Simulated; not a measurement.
# NaNiO2: which magnetic order is lowest, part 2 of 2

A self-consistent run ends on one state, which hangs on the start. Several orders of NaNiO2 are therefore started and their energies compared.

Plane-wave spin-polarised DFT; first run at PBE with U = 6 eV on Ni d; each input names its own settings.

So far, largest site moment (μB): step 2 (order 1, typed as ferro +) 1.20; step 3 (run 2 (antiferro q=(0,1/2,0) +−)) 1.16; step 4 (run 3 (antiferro q=(0,0,1/2) +−)) 1.19.

## 5. Run 4 (antiferro q=(1/2,1/2,0) +−)

Level of this step: PBE with U = 6 eV on Ni d; plane-wave spin-polarised DFT, collinear, default PAW files, self-consistent single point.

To compare like with like, the orbital state of the lowest run so far is carried over.

The cell is doubled to 8 atoms to hold this order.

This run holds the same structure in another cell (a 3.024 → 6.049 Å, b 3.024 → 5.330 Å, c 11.180 → 5.590 Å, α 108.0 → 110.5°, γ 56.4 → 28.2°).

File input.yaml:

```yaml
crystal:
  lattice:
    - [5.33, -2.86, 0.0]
    - [5.33, 0.0, 0.0]
    - [-1.9576592612, 0.0, 5.2359975379]
  atoms:
    - { symbol: Na, position: [0.0, 0.5, 0.5] }
    - { symbol: Na, position: [0.5, 0.5, 0.5] }
    - { symbol: Ni, position: [0.0, 0.0, 0.0], spin: 2.0 }
    - { symbol: Ni, position: [0.5, 0.0, 0.0], spin: -2.0 }
    - { symbol: O, position: [0.0, 0.278, 0.795] }
    - { symbol: O, position: [0.5, 0.278, 0.795] }
    - { symbol: O, position: [0.0, 0.722, 0.205] }
    - { symbol: O, position: [0.5, 0.722, 0.205] }
magnetization:
  spin_polarized: true
kpoints:
  mp_grid: { grid: [6, 12, 6] }
hamiltonian:
  xc: pbe
  hubbard:
    occupation_matrices:
      a1_more:
        matrix:
          - [0.9975, -0.0012, 0.0, -0.0004, 0.0]
          - [-0.0012, 0.9919, 0.0, -0.004, 0.0]
          - [0.0, 0.0, 0.816, 0.0, 0.1193]
          - [-0.0004, -0.004, 0.0, 0.9945, 0.0]
          - [0.0, 0.0, 0.1193, 0.0, 0.9195]
      a1_less:
        matrix:
          - [0.9954, 0.032, 0.0, 0.0257, 0.0]
          - [0.032, 0.5053, 0.0, -0.393, 0.0]
          - [0.0, 0.0, 0.5395, 0.0, 0.3282]
          - [0.0257, -0.393, 0.0, 0.6842, 0.0]
          - [0.0, 0.0, 0.3282, 0.0, 0.7625]
    sites:
      - { site: 2, l: d, u_eff: 6.0, starting_ns: [{ spin: up, occupation_matrix: a1_more }, { spin: down, occupation_matrix: a1_less }] }
      - { site: 3, l: d, u_eff: 6.0, starting_ns: [{ spin: up, occupation_matrix: a1_less }, { spin: down, occupation_matrix: a1_more }] }
scf:
  occupations: { method: fermi_dirac, width: 0.05 }
  lower_state_search: "off"
checkpoint:
  write: ground.run
  compress: false
  write_wavefunctions: false
  write_every: 100000
```

On the command line:

```bash
$ dft run input.yaml --threads 2 --pin off --max-ram 5120MiB --backend cpu --events-out ev --progress --plain --runs-dir out
```

Numbers of over 12 decimals in the logs are rounded to 6 here.

Log:

```text
[...]
Free energy (F): -16916.662068 eV
[...]
Internal energy: -16916.659715 eV  (E = F + TS)
E sigma→0 (E₀):  -16916.660892 eV
Entropy (-TS):   -0.002354 eV (-0.294 meV/atom)
Fermi energy:    8.853417 eV
[...]
--- Specified on-site occupations, and those of the state reported ---
  electrons in the specified blocks: 16.4126 specified, 16.4134 found
[...]
Occupation matrices written to <dir>
[key lines of the parts left out:]
SCF converged after 19 iterations
Magnetization: 0.0000 μB (39.0000 up, 39.0000 down)
```

Wall time 31 s (2 threads of Arm Neoverse V2, shared host); peak memory 0.96 GiB; 61 s of CPU time.

The run ends antiferromagnetic, with moments up to 1.19 μB, 0.0960 meV an atom below the first run in free energy.

## 6. Start 5: antiferro q=(1/2,1/2,1/2) +−

To compare like with like, the orbital state of the lowest run so far is carried over.

The cell is doubled to 8 atoms to hold this order.

This run holds the same structure in another cell (c 5.590 → 5.474 Å, α 110.5 → 82.6°, β 108.0 → 76.3°).

File input.yaml:

```yaml
crystal:
  lattice:
    - [5.33, -2.86, 0.0]
    - [5.33, 0.0, 0.0]
    - [0.7073407388, -1.43, 5.2359975379]
  atoms:
    - { symbol: Na, position: [0.75, 0.5, 0.5] }
    - { symbol: Na, position: [0.25, 0.5, 0.5] }
    - { symbol: Ni, position: [0.0, 0.0, 0.0], spin: 2.0 }
    - { symbol: Ni, position: [0.5, 0.0, 0.0], spin: -2.0 }
    - { symbol: O, position: [0.6025, 0.278, 0.795] }
    - { symbol: O, position: [0.1025, 0.278, 0.795] }
    - { symbol: O, position: [0.8975, 0.722, 0.205] }
    - { symbol: O, position: [0.3975, 0.722, 0.205] }
magnetization:
  spin_polarized: true
kpoints:
  mp_grid: { grid: [11, 11, 11] }
hamiltonian:
  xc: pbe
  hubbard:
    occupation_matrices:
      a1_more:
        matrix:
          - [0.9979, -0.0006, 0.0, -0.0004, 0.0]
          - [-0.0006, 0.995, 0.0, -0.0021, 0.0]
          - [0.0, 0.0, 0.8175, 0.0, 0.1286]
          - [-0.0004, -0.0021, 0.0, 0.9965, 0.0]
          - [0.0, 0.0, 0.1286, 0.0, 0.9064]
      a1_less:
        matrix:
          - [0.9936, 0.0353, 0.0, 0.0296, 0.0]
          - [0.0353, 0.5137, 0.0, -0.3904, 0.0]
          - [0.0, 0.0, 0.5267, 0.0, 0.3223]
          - [0.0296, -0.3904, 0.0, 0.6821, 0.0]
          - [0.0, 0.0, 0.3223, 0.0, 0.7757]
    sites:
      - { site: 2, l: d, u_eff: 6.0, starting_ns: [{ spin: up, occupation_matrix: a1_more }, { spin: down, occupation_matrix: a1_less }] }
      - { site: 3, l: d, u_eff: 6.0, starting_ns: [{ spin: up, occupation_matrix: a1_less }, { spin: down, occupation_matrix: a1_more }] }
scf:
  occupations: { method: fermi_dirac, width: 0.05 }
  lower_state_search: "off"
checkpoint:
  write: ground.run
  compress: false
  write_wavefunctions: false
  write_every: 100000
```

Log:

```text
[...]
Crystal: 8 atoms, lattice volume = 79.816 Å³
Basis set: ecut = 420 eV, 1547 PW (Γ), FFT grids on a1−a2, a2, a3
Bands: 50, of which v1, the nominal top of the filled ones, is band 39 counted from 1 (38 counted from 0)
Symmetry: 4 space group operations
[...]
k-points: 366 of 1331
[...]
Starting moments: Σ|m| = 4 μB on 2 of 8 sites
[...]
Free energy (F): -16916.658207 eV
[...]
Internal energy: -16916.655985 eV  (E = F + TS)
E sigma→0 (E₀):  -16916.657096 eV
Entropy (-TS):   -0.002222 eV (-0.278 meV/atom)
Fermi energy:    8.865574 eV
[...]
--- Specified on-site occupations, and those of the state reported ---
  electrons in the specified blocks: 16.4102 specified, 16.4130 found
[...]
Occupation matrices written to <dir>
[key lines of the parts left out:]
SCF converged after 16 iterations
Magnetization: 0.0000 μB (39.0000 up, 39.0000 down)
```

Run time: 69 s. Hardware: 2 threads; peak memory 2 GiB; 2.3 min of CPU time.

The run ends antiferromagnetic, with moments up to 1.19 μB, 0.387 meV an atom above the first run in free energy.

## 7. Start 6: antiferro q=(0,1/2,1/2) +−

The shells start from the occupation matrices of the lowest run so far, in the hope that the orders share one orbital state.

The cell is doubled to 8 atoms to hold this order.

This run holds the same structure in another cell (a 6.049 → 3.024 Å, b 5.330 → 6.049 Å, α 82.6 → 76.3°, β 76.3 → 90.6°, γ 28.2 → 56.4°).

input.yaml, the sections that differ from step 6:

```yaml
crystal:
  lattice:
    - [2.665, -1.43, 0.0]
    - [5.33, 2.86, 0.0]
    - [0.7073407388, 1.43, 5.2359975379]
  atoms:
    - { symbol: Na, position: [0.5, 0.0, 0.5] }
    - { symbol: Na, position: [0.5, 0.5, 0.5] }
    - { symbol: Ni, position: [0.0, 0.0, 0.0], spin: 2.0 }
    - { symbol: Ni, position: [0.0, 0.5, 0.0], spin: -2.0 }
    - { symbol: O, position: [0.278, 0.7415, 0.795] }
    - { symbol: O, position: [0.278, 0.2415, 0.795] }
    - { symbol: O, position: [0.722, 0.2585, 0.205] }
    - { symbol: O, position: [0.722, 0.7585, 0.205] }
kpoints:
  mp_grid: { grid: [11, 6, 5] }
# magnetization, hamiltonian, scf, checkpoint: as in step 6
```

Log:

```text
[...]
Crystal: 8 atoms, lattice volume = 79.816 Å³
Basis set: ecut = 420 eV, 1557 PW (Γ)
Bands: 50, of which v1, the nominal top of the filled ones, is band 39 counted from 1 (38 counted from 0)
Symmetry: 2 space group operations
[...]
k-points: 166 of 330
[...]
Starting moments: Σ|m| = 4 μB on 2 of 8 sites
[...]
Free energy (F): -16916.639516 eV
[...]
Internal energy: -16916.635352 eV  (E = F + TS)
E sigma→0 (E₀):  -16916.637434 eV
Entropy (-TS):   -0.004164 eV (-0.520 meV/atom)
Fermi energy:    8.885477 eV
[...]
--- Specified on-site occupations, and those of the state reported ---
  electrons in the specified blocks: 16.4102 specified, 16.4171 found
[...]
Occupation matrices written to <dir>
[key lines of the parts left out:]
SCF converged after 20 iterations
Magnetization: 0.0000 μB (39.0000 up, 39.0000 down)
```

The job ended after 72 s (2 threads; peak memory 1.2 GiB; 2.4 min of CPU time).

The run ends antiferromagnetic, with moments up to 1.16 μB, 2.72 meV an atom above the first run in free energy.

## 8. Start 7: ferro +

An open shell under U can end in several orbital states, so this order is run again from the occupation matrices of the lowest run so far.

File input.yaml:

```yaml
crystal:
  lattice:
    - [2.665, -1.43, 0.0]
    - [2.665, 1.43, 0.0]
    - [-1.9576592612, 0.0, 5.2359975379]
  atoms:
    - { symbol: Na, position: [0.5, 0.5, 0.5] }
    - { symbol: Ni, position: [0.0, 0.0, 0.0], spin: 2.0 }
    - { symbol: O, position: [0.278, 0.278, 0.795] }
    - { symbol: O, position: [0.722, 0.722, 0.205] }
magnetization:
  spin_polarized: true
kpoints:
  mp_grid: { grid: [12, 12, 6] }
hamiltonian:
  xc: pbe
  hubbard:
    occupation_matrices:
      a1_more:
        matrix:
          - [0.9979, -0.0006, 0.0, -0.0004, 0.0]
          - [-0.0006, 0.995, 0.0, -0.0021, 0.0]
          - [0.0, 0.0, 0.8175, 0.0, 0.1286]
          - [-0.0004, -0.0021, 0.0, 0.9965, 0.0]
          - [0.0, 0.0, 0.1286, 0.0, 0.9064]
      a1_less:
        matrix:
          - [0.9936, 0.0353, 0.0, 0.0296, 0.0]
          - [0.0353, 0.5137, 0.0, -0.3904, 0.0]
          - [0.0, 0.0, 0.5267, 0.0, 0.3223]
          - [0.0296, -0.3904, 0.0, 0.6821, 0.0]
          - [0.0, 0.0, 0.3223, 0.0, 0.7757]
    sites:
      - { site: 1, l: d, u_eff: 6.0, starting_ns: [{ spin: up, occupation_matrix: a1_more }, { spin: down, occupation_matrix: a1_less }] }
scf:
  occupations: { method: fermi_dirac, width: 0.05 }
  lower_state_search: "off"
checkpoint:
  write: ground.run
  compress: false
  write_wavefunctions: false
  write_every: 100000
```

Log:

```text
[...]
Crystal: 4 atoms, lattice volume = 39.908 Å³
Basis set: ecut = 420 eV, 775 PW (Γ)
Bands: 25, of which v1, the nominal top of the filled ones, is band 20 counted from 1 (19 counted from 0)
Symmetry: 4 space group operations
[...]
k-points: 242 of 864
[...]
Starting moments: Σ|m| = 2 μB on 1 of 4 sites
[...]
Free energy (F): -8458.330650 eV
[...]
Internal energy: -8458.327199 eV  (E = F + TS)
E sigma→0 (E₀):  -8458.328925 eV
Entropy (-TS):   -0.003451 eV (-0.863 meV/atom)
Fermi energy:    8.924562 eV
[...]
--- Specified on-site occupations, and those of the state reported ---
  electrons in the specified blocks: 8.2051 specified, 8.2070 found
[...]
Occupation matrices written to <dir>
[key lines of the parts left out:]
SCF converged after 18 iterations
Magnetization: 1.0000 μB (20.0000 up, 19.0000 down)
```

The job ended after 23 s (2 threads; peak memory 0.65 GiB).

The run ends ferromagnetic, with moments up to 1.20 μB.

It ends on the same state as the earlier run of this order.

## 9. Order 8, typed as antiferro q=(0,0,1/2) +−

An open shell under U can end in several orbital states, so this order is run again from the occupation matrices of the lowest run so far.

input.yaml, as its differences from that of step 8:

```diff
@@ -4,8 +4,12 @@
     - [2.665, 1.43, 0.0]
-    - [-1.9576592612, 0.0, 5.2359975379]
+    - [-3.9153185224, 0.0, 10.4719950758]
   atoms:
-    - { symbol: Na, position: [0.5, 0.5, 0.5] }
+    - { symbol: Na, position: [0.5, 0.5, 0.25] }
+    - { symbol: Na, position: [0.5, 0.5, 0.75] }
     - { symbol: Ni, position: [0.0, 0.0, 0.0], spin: 2.0 }
-    - { symbol: O, position: [0.278, 0.278, 0.795] }
-    - { symbol: O, position: [0.722, 0.722, 0.205] }
+    - { symbol: Ni, position: [0.0, 0.0, 0.5], spin: -2.0 }
+    - { symbol: O, position: [0.278, 0.278, 0.3975] }
+    - { symbol: O, position: [0.278, 0.278, 0.8975] }
+    - { symbol: O, position: [0.722, 0.722, 0.1025] }
+    - { symbol: O, position: [0.722, 0.722, 0.6025] }
 magnetization:
@@ -13,3 +17,3 @@
 kpoints:
-  mp_grid: { grid: [12, 12, 6] }
+  mp_grid: { grid: [12, 12, 3] }
 hamiltonian:
@@ -33,3 +37,4 @@
     sites:
-      - { site: 1, l: d, u_eff: 6.0, starting_ns: [{ spin: up, occupation_matrix: a1_more }, { spin: down, occupation_matrix: a1_less }] }
+      - { site: 2, l: d, u_eff: 6.0, starting_ns: [{ spin: up, occupation_matrix: a1_more }, { spin: down, occupation_matrix: a1_less }] }
+      - { site: 3, l: d, u_eff: 6.0, starting_ns: [{ spin: up, occupation_matrix: a1_less }, { spin: down, occupation_matrix: a1_more }] }
 scf:
```

Log:

```text
[...]
Crystal: 8 atoms, lattice volume = 79.816 Å³
Basis set: ecut = 420 eV, 1543 PW (Γ)
Bands: 50, of which v1, the nominal top of the filled ones, is band 39 counted from 1 (38 counted from 0)
Symmetry: 4 space group operations
[...]
k-points: 121 of 432
[...]
Starting moments: Σ|m| = 4 μB on 2 of 8 sites
[...]
Free energy (F): -16916.655346 eV
[...]
Internal energy: -16916.649375 eV  (E = F + TS)
E sigma→0 (E₀):  -16916.652360 eV
Entropy (-TS):   -0.005971 eV (-0.746 meV/atom)
Fermi energy:    8.951360 eV
[...]
--- Specified on-site occupations, and those of the state reported ---
  electrons in the specified blocks: 16.4102 specified, 16.4138 found
[...]
Occupation matrices written to <dir>
[key lines of the parts left out:]
SCF converged after 20 iterations
Magnetization: 0.0000 μB (39.0000 up, 39.0000 down)
```

It took 54 s on 2 threads; peak memory 0.98 GiB; 1.8 min of CPU time.

The run ends antiferromagnetic, with moments up to 1.19 μB, 0.744 meV an atom above the first run in free energy.

It ends on the same state as the earlier run of this order.

## 10. Run 9 (antiferro q=(0,1/2,0) +−)

An open shell under U can end in several orbital states, so this order is run again from the occupation matrices of the lowest run so far.

input.yaml, the sections that differ from step 9:

```yaml
crystal:
  lattice:
    - [2.665, -1.43, 0.0]
    - [5.33, 2.86, 0.0]
    - [-1.9576592612, 0.0, 5.2359975379]
  atoms:
    - { symbol: Na, position: [0.5, 0.25, 0.5] }
    - { symbol: Na, position: [0.5, 0.75, 0.5] }
    - { symbol: Ni, position: [0.0, 0.0, 0.0], spin: 2.0 }
    - { symbol: Ni, position: [0.0, 0.5, 0.0], spin: -2.0 }
    - { symbol: O, position: [0.278, 0.139, 0.795] }
    - { symbol: O, position: [0.278, 0.639, 0.795] }
    - { symbol: O, position: [0.722, 0.361, 0.205] }
    - { symbol: O, position: [0.722, 0.861, 0.205] }
kpoints:
  mp_grid: { grid: [12, 6, 6] }
# magnetization, hamiltonian, scf, checkpoint: as in step 9
```

Log:

```text
[...]
Crystal: 8 atoms, lattice volume = 79.816 Å³
Basis set: ecut = 420 eV, 1561 PW (Γ)
Bands: 50, of which v1, the nominal top of the filled ones, is band 39 counted from 1 (38 counted from 0)
Symmetry: 2 space group operations
[...]
k-points: 220 of 432
[...]
Starting moments: Σ|m| = 4 μB on 2 of 8 sites
[...]
Free energy (F): -16916.635236 eV
[...]
Internal energy: -16916.631453 eV  (E = F + TS)
E sigma→0 (E₀):  -16916.633344 eV
Entropy (-TS):   -0.003783 eV (-0.473 meV/atom)
Fermi energy:    8.899853 eV
[...]
--- Specified on-site occupations, and those of the state reported ---
  electrons in the specified blocks: 16.4102 specified, 16.4170 found
[...]
Occupation matrices written to <dir>
[key lines of the parts left out:]
SCF converged after 20 iterations
Magnetization: 0.0000 μB (39.0000 up, 39.0000 down)
```

Run time: 91 s. Hardware: 2 threads; peak memory 1.5 GiB; 3 min of CPU time.

The run ends antiferromagnetic, with moments up to 1.16 μB, 3.26 meV an atom above the first run in free energy.

It ends on the same state as the earlier run of this order.

## 11. Energies of the orders

Lowest of the starts tried; no proof of the ground state. Ranking, by row:

| typed order | final state | order kept | energy over the lowest (meV an atom) | energy (meV a magnetic atom) | largest moment (μB) | net moment (μB a cell) | atoms |
| --- | --- | --- | --- | --- | --- | --- | --- |
| antiferro q=(1/2,1/2,0) +- | antiferromagnetic | yes | 0 | 0 | 1.191 | 0 | 8 |
| ferro + | ferromagnetic | yes | 0.096 | 0.384 | 1.199 | 1 | 4 |
| antiferro q=(1/2,1/2,1/2) +- | antiferromagnetic | yes | 0.483 | 1.931 | 1.188 | 0 | 8 |
| antiferro q=(0,0,1/2) +- | antiferromagnetic | yes | 0.84 | 3.361 | 1.191 | 0 | 8 |
| antiferro q=(0,1/2,1/2) +- | antiferromagnetic | yes | 2.819 | 11.28 | 1.162 | 0 | 8 |
| antiferro q=(0,1/2,0) +- | antiferromagnetic | yes | 3.354 | 13.42 | 1.157 | 0 | 8 |

## 12. Summary of results

```
lowest state found                : antiferromagnetic (typed antiferro q=(1/2,1/2,0) +−)
largest site moment in that state : 1.19 μB
net moment a cell in that state   : 0 μB
next state                        : ferromagnetic, 0.384 meV a magnetic atom higher
```

What this shows: Of the runs that finished, the antiferromagnetic state from the start «antiferro q=(1/2,1/2,0) +−» lies lowest, with moments up to 1.19 μB, 0.38 meV a magnetic atom below the next, a ferromagnetic state. The two lowest states lie so close that the mesh, the functional or spin–orbit coupling could swap them. The moments on Ni change by no more than 4 % between the orders, so they keep their size. These are free energies at a smearing of 0.05 eV; extrapolated to zero width the step to the next state is 1.52 meV a magnetic atom.

What this leaves open: The k meshes of the cells are not all equivalent, which blurs small differences. Only free energies at a smearing of 0.05 eV are compared; with states at the Fermi level the differences shift at zero width. Only 6 distinct collinear end states were compared; further patterns, canted and longer-period orders are not in the ranking. Computed site moments are spin alone, inside a sphere; measured ones hold the orbital part as well. The cell is a database entry; whether it is the phase that this substance takes at low temperature was not checked, so the results belong to this structure alone. The program's own search for lower states was off in the run that this rests on.

Computed beside measured:

| quantity | measured | PBE with U = 6 eV on Ni d |
| --- | --- | --- |
| moment (Ni) (μB) | 1 | 1.19 (+19.1 %) |

Measured values from arxiv:cond-mat/0409727 (2004).

How well it matches: The moment is off by +19.1 %. No cell relaxation is part of this session.

[Logs and program files are shortened in this print: banners, set-up blocks, solver, clock and traceback lines can be left out without a mark of their own.]

[Logs are printed without paths, hosts, clocks, repeated set-up lines and the standing remarks that a program may print on its own settings, such as how far it seeks lower states.]

[Hosts, paths, dates, database ids (printed as entryN), source tags and the programs' standing remarks are cut or masked in the printed files.]

[Where a cell is said to come from a database of computed structures, the database is the Materials Project.]
